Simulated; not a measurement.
# How CuO (Tenorite) absorbs and reflects light, part 2 of 2

Aim: the dielectric function of CuO (Tenorite), and the optical constants that follow from it.

DFT, PBE, plane-wave PAW, default files, scalar-relativistic, independent-particle optical response without local fields.

So far. Step 2 (Ground state and bands): There are states at the Fermi level within the smearing, so the occupations stay smeared and the carriers get a Drude term. The cell is left with a pressure of 5.7 GPa and forces up to 0.26 eV/Å, as it stands unrelaxed at this level.

### 3. Spectrum

With the density converged, the vertical transitions are summed over the zone.

This step: DFT, PBE, plane-wave PAW, default files, scalar-relativistic, independent-particle optical response without local fields.

The input, input.yaml:

```yaml
crystal:
  lattice:
    - [2.34185, -1.7113, 0.0]
    - [2.34185, 1.7113, 0.0]
    - [-0.8500274268, 0.0, 5.0578693947]
  atoms:
    - { symbol: Cu, position: [0.5, 0.0, 0.5] }
    - { symbol: Cu, position: [0.0, 0.5, 0.0] }
    - { symbol: O, position: [0.4184, 0.5816, 0.75] }
    - { symbol: O, position: [0.5816, 0.4184, 0.25] }
kpoints:
  mp_grid: { grid: [11, 11, 6] }
scf:
  occupations: { method: fermi_dirac, width: 0.05 }
hamiltonian:
  xc: pbe
  pseudopotentials: { kind: paw }
output:
  optics:
    e_range: [0, 20]
    de: 0.05
    sigma: 0.1
    drude_damping: 0.05
    nscf_kmesh: { grid: [14, 14, 8] }
    bands: { spectra_wanted_up_to: 20 }
```

On the command line:

```sh
> dft run input.yaml --threads 4 --pin off --max-ram 8192MiB --backend cpu --events-out ev --progress --plain --runs-dir out
```

Numbers of over 12 decimals in the logs are rounded to 6 here.

What it wrote:

```text
[...]
Crystal: 4 atoms, lattice volume = 40.540 Å³
Basis set: ecut = 420 eV, 787 PW (Γ)
Bands: 30, of which v1, the nominal top of the filled ones, is band 25 counted from 1 (24 counted from 0)
Symmetry: 4 space group operations
[...]
k-points: 204 of 726
[...]
SCF iter   1: F=—  HF=-14382.360883 eV  |F-HF|=—  |Δ(HF+E_count)|=         —  Δρ=4.73e-3  dr2=2.22e-3  ethr=1.77e-3  ⟨swp⟩=5.8  Hψ=21276  notcnv=0
[...]
SCF iter  10: F=-14382.360381 eV  HF=-14382.360381 eV  |F-HF|=3.64e-12  |Δ(HF+E_count)|=  2.73e-11  Δρ=8.49e-8  dr2=2.76e-12  ethr=1.00e-12  ⟨swp⟩=2.5  Hψ=12995  notcnv=0
SCF 1 converged in 10 iterations: F = -14382.360381 eV  dr2 = 2.76e-12
[...]
NSCF: frozen V_eff on 429 k-points
output.optics: what the bands over the 50 summed would add to eps1, eps2 and the energy-loss function is held between a lower and an upper bound (7 Lanczos steps). eps1, eps2 and their loss function (loss_summed_bands) are given on every row as the summed bands alone make them. Along an axis, on a row where the two bounds hold the loss function to about 1 % of the greater of itself and 0.5 % of |1/eps|, its cell (loss_completed) is given, with the completed eps1 and eps2 that it is formed of (a cell that is left empty reads nan in the table and null in the record). The two bounds hold it so along every axis on all 400 rows up to 20.000 eV. [rest of the remark cut]
SCF converged after 10 iterations
Free energy (F): -14382.360381 eV
[...]
Internal energy: -14382.341531 eV  (E = F + TS)
E sigma→0 (E₀):  -14382.350956 eV
Entropy (-TS):   -0.018850 eV (-4.713 meV/atom)
Fermi energy:    12.266292 eV
[...]
--- Band table (eV; the first three rows and the last of 204) ---
  k-point 0: bands = [... 21 lower, 10.0364, 10.0954, 10.5913, 12.4605, 13.1956, 13.9440, 18.2491, 20.3783, ... 1 higher]
  k-point 1: bands = [... 21 lower, 10.1170, 10.2625, 10.5147, 12.4404, 13.0860, 14.3269, 17.8367, 20.9881, ... 1 higher]
  k-point 2: bands = [... 21 lower, 10.2270, 10.5015, 10.6324, 12.3877, 12.8030, 15.1945, 17.0553, 22.3008, ... 1 higher]
  k-point 203: bands = [... 21 lower, 10.5644, 10.8991, 10.8991, 11.8890, 11.8890, 17.5425, 17.5425, 21.2400, ... 1 higher]
```

Elapsed: 84 s, on 4 threads of Arm Neoverse V2, shared host; peak memory 3.4 GiB; 5.4 min of CPU time.

Read-outs, printed or worked out from the files:

- main peak of the optical conductivity above 1 eV, first axis: 14.87 eV
- Drude plasma energy, first axis: 4.156 eV
- bands summed: 50
- spectra valid up to: 32.91 eV
- program's estimate of the k-sum error in Im epsilon: 0.44 %
- electrons in the f-sum: 17.48

Im ε against photon energy; read off at these points:

```
photon energy (eV)  E ∥ x  E ∥ y  E ∥ z
              0.50   68.7   17.1   34.8
              1.00   9.92   7.27   7.02
              1.50   3.51   3.26   6.97
              1.85   7.74   8.30   18.8
              1.90   8.13   8.24   19.2
              2.00   8.26   7.51   17.6
              2.50   4.31   4.80   8.46
              3.00   2.02   3.97   5.60
              3.50  0.807  0.679   1.72
              4.00   1.09   1.17   1.33
              4.40   1.90   3.89   4.76
              4.50   2.16   4.30   4.60
              5.00   4.39   4.89   3.39
              5.50   4.29   4.90   2.90
              5.90   5.23   5.44   3.18
              6.00   5.00   5.26   2.97
              6.50   5.43   6.78   3.76
              7.00   3.93   3.39   3.86
              7.50   3.07   3.05   2.71
              8.00   2.51   2.52   2.47
              8.50   2.52   2.07   1.53
              9.00   1.83   1.43  0.887
              9.50   1.76   1.99   1.37
             10.00   1.45   2.49   1.86
             10.50   1.80   2.81   2.63
             11.00   2.43   3.37   3.85
             11.50   2.46   3.01   3.44
             12.00   2.49   2.64   3.03
             12.50   2.03   1.83   1.97
             13.00   2.41   2.12   1.66
             13.50   2.23   1.73   1.68
             14.00   2.50   1.84   1.56
             14.50   2.40   1.86   1.74
             14.85   2.66   2.01   1.77
             15.00   2.49   2.14   1.81
             15.50   1.96   1.96   1.72
             16.00   1.92   1.75   1.55
             16.50   1.70   1.57   1.53
             17.00   1.48   1.54   1.61
             17.50   1.32   1.45   1.52
             18.00   1.33   1.25   1.60
             18.50   1.34   1.35   1.55
             19.00   1.38   1.43   1.59
             19.50   1.40   1.09   1.63
             20.00   1.13  0.932   1.36
```

The Re ε by photon energy:

| photon energy (eV) | E ∥ x | E ∥ y | E ∥ z |
| --- | --- | --- | --- |
| 0.5 | -98.4 | -4.88 | -83.0 |
| 1.0 | -29.0 | -3.87 | -14.6 |
| 1.5 | -4.11 | 5.96 | 6.75 |
| 2.0 | -2.46 | 2.95 | -2.06 |
| 2.5 | -3.10 | 2.24 | -5.01 |
| 3.0 | -1.97 | 1.54 | -2.50 |
| 3.5 | 1.07 | 2.71 | -2.02 |
| 4.0 | 3.19 | 6.17 | 2.78 |
| 4.5 | 4.47 | 5.95 | 1.42 |
| 5.0 | 4.47 | 4.41 | 1.16 |
| 5.5 | 3.12 | 3.85 | 1.50 |
| 6.0 | 2.11 | 3.03 | 1.48 |
| 6.5 | 1.78 | 1.51 | 2.17 |
| 7.0 | 0.323 | -0.350 | 0.303 |
| 7.5 | 0.175 | 0.701 | 0.571 |
| 8.0 | 0.682 | 0.459 | 0.292 |
| 8.5 | 0.717 | 0.816 | 0.507 |
| 9.0 | 0.752 | 1.42 | 1.37 |
| 9.5 | 0.788 | 2.34 | 2.28 |
| 10.0 | 1.55 | 2.03 | 2.52 |
| 10.5 | 1.88 | 2.09 | 3.37 |
| 11.0 | 2.03 | 1.50 | 1.09 |
| 11.5 | 1.63 | 0.850 | 1.07 |
| 12.0 | 1.24 | 0.387 | 0.322 |
| 12.5 | 1.30 | 0.415 | 0.0963 |
| 13.0 | 1.26 | 0.762 | 0.631 |
| 13.5 | 1.23 | 0.780 | 0.674 |
| 14.0 | 1.11 | 0.989 | 0.888 |
| 14.5 | 0.751 | 0.947 | 0.927 |
| 15.0 | 0.271 | 0.929 | 0.866 |
| 15.5 | 0.378 | 0.493 | 0.693 |
| 16.0 | 0.221 | 0.421 | 0.765 |
| 16.5 | 0.270 | 0.485 | 0.823 |
| 17.0 | 0.232 | 0.454 | 0.712 |
| 17.5 | 0.443 | 0.443 | 0.760 |
| 18.0 | 0.493 | 0.510 | 0.752 |
| 18.5 | 0.527 | 0.634 | 0.706 |
| 19.0 | 0.461 | 0.278 | 0.511 |
| 19.5 | 0.299 | 0.298 | 0.391 |
| 20.0 | 0.246 | 0.402 | 0.228 |

Values under 1 per cm are given as 1. Absorption coefficient against photon energy:

```csv
photon energy (eV),E ∥ x (1/cm),E ∥ y (1/cm),E ∥ z (1/cm)
0.500,5.3e5,1.7e5,4.7e5
1.000,5.5e5,2.5e5,4.0e5
1.500,3.3e5,98079,1.8e5
2.000,4.8e5,3.2e5,6.4e5
2.500,5.2e5,3.1e5,6.9e5
3.000,4.7e5,3.5e5,6.3e5
3.500,1.3e5,72515,5.4e5
4.000,1.2e5,95047,1.6e5
4.500,2.3e5,3.8e5,5.9e5
5.000,4.8e5,5.3e5,5.6e5
5.500,5.8e5,6.1e5,5.2e5
6.000,7.8e5,7.5e5,5.8e5
6.500,9.2e5,1.1e6,6.9e5
7.000,9.5e5,9.7e5,9.5e5
7.500,9.1e5,8.4e5,8.0e5
8.000,7.9e5,8.3e5,8.5e5
8.500,8.4e5,7.2e5,6.4e5
9.000,7.1e5,5.0e5,3.3e5
9.500,7.3e5,5.8e5,4.2e5
10.000,5.4e5,7.8e5,5.6e5
10.500,6.4e5,8.9e5,7.2e5
11.000,8.4e5,1.2e6,1.3e6
11.500,9.5e5,1.2e6,1.3e6
12.000,1.1e6,1.3e6,1.4e6
12.500,9.5e5,1.1e6,1.2e6
13.000,1.1e6,1.1e6,1.0e6
13.500,1.1e6,1.0e6,1.0e6
14.000,1.3e6,1.1e6,9.6e5
14.500,1.4e6,1.1e6,1.1e6
15.000,1.6e6,1.3e6,1.1e6
15.500,1.4e6,1.4e6,1.2e6
16.000,1.5e6,1.3e6,1.1e6
16.500,1.4e6,1.3e6,1.1e6
17.000,1.4e6,1.3e6,1.2e6
17.500,1.2e6,1.3e6,1.2e6
18.000,1.2e6,1.2e6,1.3e6
18.500,1.3e6,1.2e6,1.3e6
19.000,1.4e6,1.5e6,1.5e6
19.500,1.5e6,1.3e6,1.6e6
20.000,1.4e6,1.1e6,1.5e6
```

Refractive index n and extinction k against photon energy:

```csv
photon energy (eV),"n, E ∥ x","k, E ∥ x","n, E ∥ y","k, E ∥ y"
1,0.908,5.46,1.48,2.46
2,1.75,2.35,2.35,1.60
3,0.653,1.55,1.70,1.17
4,1.81,0.301,2.49,0.234
5,2.32,0.948,2.35,1.04
6,1.94,1.29,2.13,1.23
7,1.46,1.34,1.24,1.37
8,1.28,0.980,1.23,1.03
9,1.17,0.783,1.31,0.544
10,1.35,0.536,1.62,0.770
11,1.61,0.754,1.61,1.05
12,1.42,0.877,1.24,1.07
13,1.41,0.853,1.23,0.862
14,1.39,0.902,1.24,0.743
15,1.18,1.06,1.28,0.838
16,1.04,0.925,1.05,0.829
17,0.931,0.797,1.02,0.759
18,0.978,0.680,0.965,0.649
19,0.979,0.705,0.932,0.768
20,0.836,0.673,0.842,0.554
```

The loss function −Im 1/ε at q → 0 has structure finer than the step of the table below, so its rows give means over 0.5 eV, whole bins alone (the curve runs from 0.3 to 20 eV). Peaks (eV: height): E ∥ x 3.30: 1.04, 9.55: 0.480; E ∥ y 1.25: 0.326, 3.25: 0.346, 8.75: 0.452, 12.55: 0.519, 17.90: 0.694; E ∥ z 1.35: 0.265, 3.75: 0.986, 8.65: 0.614, 12.85: 0.566.

The loss function −Im 1/ε at q → 0 by energy loss; means over each step:

```
energy loss (eV)   E ∥ x   E ∥ y   E ∥ z
             1.0  0.0103   0.147  0.0376
             1.5  0.0921   0.106   0.115
             2.0   0.117   0.114  0.0573
             2.5   0.160   0.169  0.0907
             3.0   0.371   0.245   0.142
             3.5   0.538   0.134   0.384
             4.0   0.106  0.0335   0.280
             4.5  0.0909  0.0776   0.199
             5.0   0.116   0.111   0.265
             5.5   0.150   0.125   0.270
             6.0   0.164   0.135   0.252
             6.5   0.172   0.141   0.204
             7.0   0.245   0.269   0.263
             7.5   0.323   0.309   0.345
             8.0   0.363   0.372   0.409
             8.5   0.375   0.427   0.578
             9.0   0.446   0.353   0.358
             9.5   0.433   0.218   0.189
            10.0   0.331   0.237   0.186
            10.5   0.267   0.230   0.154
            11.0   0.256   0.252   0.239
            11.5   0.290   0.308   0.277
            12.0   0.326   0.372   0.344
            12.5   0.345   0.474   0.491
            13.0   0.325   0.425   0.526
            13.5   0.343   0.476   0.514
            14.0   0.334   0.424   0.482
            14.5   0.368   0.422   0.448
            15.0   0.402   0.403   0.453
            15.5   0.491   0.472   0.501
            16.0   0.518   0.540   0.517
            16.5   0.580   0.576   0.500
            17.0   0.659   0.597   0.512
            17.5   0.685   0.639   0.529
            18.0   0.660   0.678   0.517
            18.5   0.645   0.609   0.533
            19.0   0.651   0.674   0.557
            19.5   0.701   0.851   0.589
```

At chosen wavelengths:

```csv
wavelength (nm),n x,k x,R (%) x,1/α x,n y,k y,R (%) y,1/α y
1064,0.51,4.440,90.8,19 nm,1.23,1.471,31.1,58 nm
633,1.79,2.315,45.5,22 nm,2.44,1.609,32.3,31 nm
532,1.28,2.276,50.7,19 nm,2.02,1.347,26.1,31 nm
405,0.58,1.358,46.7,24 nm,1.57,1.128,20.3,29 nm
308,1.84,0.314,9.8,78 nm,2.53,0.270,19.2,91 nm
248,2.32,0.947,22.1,21 nm,2.35,1.043,23.6,19 nm
193,1.96,1.336,25.7,11 nm,2.13,1.582,30.7,9.7 nm
```

In reflection the computed colour is faintly yellow-green: x = 0.321, y = 0.346, luminous reflectivity 44 %.

### 4. What came out

| Quantity | Value |
| --- | --- |
| gap on the path | 0 eV |
| main peak of the optical conductivity above 1 eV, first axis | 14.9 eV |
| Drude plasma energy, first axis | 4.16 eV |

In words: At this level (PBE, independent particles) CuO is a metal with a Drude plasma energy of 4.2 eV along x, 2.1 eV along y and 4.4 eV along z; it reflects 51 % at 550 nm for E ∥ x. Along x the bare Drude plasma energy is 4.2 eV; Re ε first rises through zero at 3.29 eV. In reflection the computed colour is faintly yellow-green: x = 0.321, y = 0.346, luminous reflectivity 44 %. In the base run ε includes the program's bounded estimate of what the bands above those summed add. The carriers' damping of 0.05 eV is typed, not computed; at 0.8 eV the carriers give 9 % of Im ε along the first axis; the rest comes from the sum over bands, which at low energy also holds close bands and the noise of the mesh. The run has no spin polarisation; magnetic order or correlation, untested here, could change the spectrum. The Fermi-Dirac width of 0.05 eV acts as an electron temperature of 580 K in the carriers' term.

[Logs are printed without paths, hosts, clocks, repeated set-up lines and the standing remarks that a program may print on its own settings, such as how far it seeks lower states.]

[Hosts, paths, dates, database ids (printed as entryN), source tags and the programs' standing remarks are cut or masked in the printed files.]
